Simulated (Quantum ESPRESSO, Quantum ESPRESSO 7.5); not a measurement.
# Ir(110): thickness series by an ASE script

Aim: how the work function and the surface energy of Ir(110) settle with the number of layers.

Calculated with Quantum ESPRESSO 7.5; plane-wave DFT, PBE, GBRV ultrasoft pseudopotentials.

**Measured values to reproduce.**

For Ir (clean (110) face, which reconstructs), “Anisotropic work function of elemental crystals” (2019, arxiv:1902.07811) quotes earlier work: work function (clean (110) face, which reconstructs) 5.42 eV.

This is a report of a sequence of runs, with most program output left out.

## Step 1: The structure

The cell holds 8 atoms: 8 Ir. Its edges and angles: a = 3.840 Å, b = 2.715 Å, c = 24.504 Å, α = 90.0°, β = 90.0°, γ = 90.0°. It derives from Ir. Vacuum lies along c.

As a file:

```cif
data_structure
_symmetry_space_group_name_H-M 'P 1'
_symmetry_Int_Tables_number 1
_cell_length_a 3.8400
_cell_length_b 2.7153
_cell_length_c 24.5035
_cell_angle_alpha 90.000
_cell_angle_beta 90.000
_cell_angle_gamma 90.000
_cell_volume 255.49
loop_
_atom_site_label
_atom_site_type_symbol
_atom_site_fract_x
_atom_site_fract_y
_atom_site_fract_z
_atom_site_occupancy
Ir1 Ir 0.50000 0.50000 0.30608 1
Ir2 Ir 0.00000 0.00000 0.36148 1
Ir3 Ir 0.50000 0.50000 0.41689 1
Ir4 Ir 0.00000 0.00000 0.47230 1
Ir5 Ir 0.50000 0.50000 0.52770 1
Ir6 Ir 0.00000 0.00000 0.58311 1
Ir7 Ir 0.50000 0.50000 0.63852 1
Ir8 Ir 0.00000 0.00000 0.69392 1
```

## Step 2: Running the series

ASE writes the inputs, starts pw.x and reads the results. Under ESM bc1 the zero of energy of a symmetric slab is the vacuum, so the work function is minus the Fermi level.

File run.py:

```python
import json
import numpy as np
from ase.build import fcc110
from ase.calculators.espresso import Espresso, EspressoProfile

profile = EspressoProfile(command='mpirun -n 4 pw.x -nk 4', pseudo_dir='../pseudo')
pseudopotentials = {'Ir': 'ir_pbe_v1.2.uspp.F.UPF'}
system = {'ecutwfc': 40, 'ecutrho': 200, 'occupations': 'smearing', 'smearing': 'mv', 'degauss': 0.02}


def calculator(name, kpts, **extra):
    data = dict(control=dict(tprnfor=True, verbosity='high', disk_io='none'),
                system=system | extra,
                electrons=dict(conv_thr=1e-07, mixing_beta=0.4, mixing_mode='local-TF',
                               electron_maxstep=100))
    return Espresso(profile=profile, directory=name, pseudopotentials=pseudopotentials, kpts=kpts, input_data=data)


def centre(atoms):
    z = atoms.positions[:, 2]
    atoms.positions[:, 2] -= (z.max() + z.min()) / 2  # ESM wants the slab about z = 0
    return atoms


rows = []
for n in [3, 4, 5, 6, 7, 8]:
    slab = centre(fcc110('Ir', size=(1, 1, n), a=3.84, vacuum=7.5, periodic=True))
    slab.set_initial_magnetic_moments([0.0] * n)
    slab.calc = calculator(f'n{n}', (8, 12, 1), assume_isolated='esm', esm_bc='bc1')
    energy = slab.get_potential_energy()
    work = -slab.calc.get_fermi_level()
    force = slab.get_forces()[-1, 2]
    rows.append([n, energy, work, force])
    print(f'{n} layers: E = {energy:.5f} eV, work function {work:.3f} eV, force on the top atom {force:+.3f} eV/A')

n, energy = np.array(rows)[:, :2].T
slope, offset = np.polyfit(n[1:], energy[1:], 1)
area = np.linalg.norm(np.cross(*slab.cell[:2]))
gamma = offset / (2 * area) * 16.0218
print(f'bulk energy from the slope {slope:.5f} eV an atom; unrelaxed surface energy {gamma:.3f} J/m^2')
json.dump(dict(rows=rows, slope=slope, gamma=gamma), open('result.json', 'w'))
```

Started as:

```sh
$ OMP_NUM_THREADS=1 python run.py
```

It took 18 min on 4 MPI ranks of Arm Neoverse V2, shared host; peak memory 1.1 GiB; 73 min of CPU time.

This step gave:

| Item | Value |
| --- | --- |
| surface energy | 3.234 J/m² |
| work function of the thickest slab | 4.995 eV |

The work function by layers:

| layers | work function (eV) |
| --- | --- |
| 3.00 | 5.12 |
| 4.00 | 4.95 |
| 5.00 | 4.97 |
| 6.00 | 5.07 |
| 7.00 | 5.03 |
| 8.00 | 5.00 |

The force on the top atom along the normal by layers:

| layers | force on the top atom along the normal (eV/Å) |
| --- | --- |
| 3.00 | -1.70 |
| 4.00 | -0.997 |
| 5.00 | -1.47 |
| 6.00 | -1.25 |
| 7.00 | -1.10 |
| 8.00 | -1.18 |

The energy less the bulk line's slope by layers:

| layers | energy less the bulk line's slope (meV) |
| --- | --- |
| 3.00 | 3995 |
| 4.00 | 4255 |
| 5.00 | 4189 |
| 6.00 | 4145 |
| 7.00 | 4214 |
| 8.00 | 4243 |

## Step 3: The script: LDA, GBRV ultrasoft

Level of this step: plane-wave DFT, LDA, GBRV ultrasoft pseudopotentials (Quantum ESPRESSO 7.5).

run.py, as its differences from the input of step 2:

```diff
@@ -6,3 +6,3 @@
 profile = EspressoProfile(command='mpirun -n 4 pw.x -nk 4', pseudo_dir='../pseudo')
-pseudopotentials = {'Ir': 'ir_pbe_v1.2.uspp.F.UPF'}
+pseudopotentials = {'Ir': 'ir_lda_v1.2.uspp.F.UPF'}
 system = {'ecutwfc': 40, 'ecutrho': 200, 'occupations': 'smearing', 'smearing': 'mv', 'degauss': 0.02}
```

Started as:

```sh
$ OMP_NUM_THREADS=1 python run.py
```

Elapsed: 16 min, on 4 MPI ranks; peak memory 1.1 GiB.

This step gave:

- surface energy: 4.071 J/m²
- work function of the thickest slab: 5.369 eV

The work function by layers:

| layers | work function (eV) |
| --- | --- |
| 3.00 | 5.48 |
| 4.00 | 5.31 |
| 5.00 | 5.35 |
| 6.00 | 5.44 |
| 7.00 | 5.39 |
| 8.00 | 5.37 |

The force on the top atom along the normal by layers:

| layers | force on the top atom along the normal (eV/Å) |
| --- | --- |
| 3.00 | -2.60 |
| 4.00 | -1.92 |
| 5.00 | -2.39 |
| 6.00 | -2.16 |
| 7.00 | -2.02 |
| 8.00 | -2.09 |

Table of energy less the bulk line's slope by layers:

| layers | energy less the bulk line's slope (meV) |
| --- | --- |
| 3.00 | 5088 |
| 4.00 | 5345 |
| 5.00 | 5279 |
| 6.00 | 5234 |
| 7.00 | 5302 |
| 8.00 | 5333 |

## Step 4: Running the series, with pools = 64

Another try, with an input changed as a hurried user might.

Level of this step: plane-wave DFT, PBE, GBRV ultrasoft pseudopotentials (Quantum ESPRESSO 7.5).

run.py, as its differences from the input of step 2:

```diff
@@ -5,3 +5,3 @@
 
-profile = EspressoProfile(command='mpirun -n 4 pw.x -nk 4', pseudo_dir='../pseudo')
+profile = EspressoProfile(command='mpirun -n 4 pw.x -nk 64', pseudo_dir='../pseudo')
 pseudopotentials = {'Ir': 'ir_pbe_v1.2.uspp.F.UPF'}
@@ -14,3 +14,3 @@
                 electrons=dict(conv_thr=1e-07, mixing_beta=0.4, mixing_mode='local-TF',
-                               electron_maxstep=100))
+                               electron_maxstep=60))
     return Espresso(profile=profile, directory=name, pseudopotentials=pseudopotentials, kpts=kpts, input_data=data)
@@ -25,3 +25,3 @@
 rows = []
-for n in [3, 4, 5, 6, 7, 8]:
+for n in [3, 4, 5]:
     slab = centre(fcc110('Ir', size=(1, 1, n), a=3.84, vacuum=7.5, periodic=True))
```

Started as:

```sh
$ OMP_NUM_THREADS=1 python run.py
```

Run time: 2 s. Hardware: 4 MPI ranks; peak memory 0.33 GiB.

The input was rejected at the start.

The fault put into the input: more pools than k-points or ranks (pools = 64).

The number of pools must divide the number of ranks; pools beyond the number of k-points stand idle.

## Step 5: Worked from the printed numbers

γ = (E_N − N e_bulk)/(2A). The excess of the thickest slab is 4.243 eV and A = 10.427 Å²: 4.243/(2 × 10.427) × 16.02 = 3.26 J/m² (1 eV/Å² = 16.02 J/m²); the fit's intercept gives 3.23.

## Step 6: What came out

```json
{"work function of the thickest slab, PBE, GBRV ultrasoft": "5.00 eV", "unrelaxed surface energy, PBE, GBRV ultrasoft": "3.23 J/m²", "work function of the thickest slab, LDA, GBRV ultrasoft": "5.37 eV", "unrelaxed surface energy, LDA, GBRV ultrasoft": "4.07 J/m²"}
```

In words: The thickest slab gives a work function of 5.00 eV and the series an unrelaxed surface energy of 3.23 J/m² (PBE, GBRV ultrasoft). The work function swings by 0.17 eV over 3 to 8 layers and by 0.03 eV over the last step; confined states crossing the Fermi level and the finite mesh both contribute. From 6 layers on it stays within 0.1 eV. The force on the top atom of the thickest slab points inwards (1.18 eV/Å). The slabs are cut from the bulk at the tabulated lattice constant and not relaxed; the surface energy comes from a straight line through the energies of all but the thinnest slab. Spin-orbit coupling is left out; depending on the atoms that carry the levels of interest, it can split and shift them by tenths of an eV to an eV or more.

Calculation against experiment:

```
                                                 quantity  measured        PBE, GBRV        LDA, GBRV
work function (clean (110) face, which reconstructs) (eV)      5.42  5.00 (-0.42 eV)  5.37 (-0.05 eV)
```

Measured values from arxiv:1902.07811 (2019).

**Verdict.** The grades are ours: good and fair within 3 and 7 % for the work function. Other measurements of the same face can differ from the value quoted by 0.1 to 0.2 eV.

[Logs are printed without paths, hosts, clocks, repeated set-up lines and the standing remarks that a program may print on its own settings, such as how far it seeks lower states.]

[Hosts, paths, dates, database ids (printed as entryN), source tags and the programs' standing remarks are cut or masked in the printed files.]

[Maps of the electrostatic potential energy from the unnamed code leave out the sawtooth potential of an applied field or a dipole correction, so their vacuum need not be flat; planar profiles and work functions include it.]
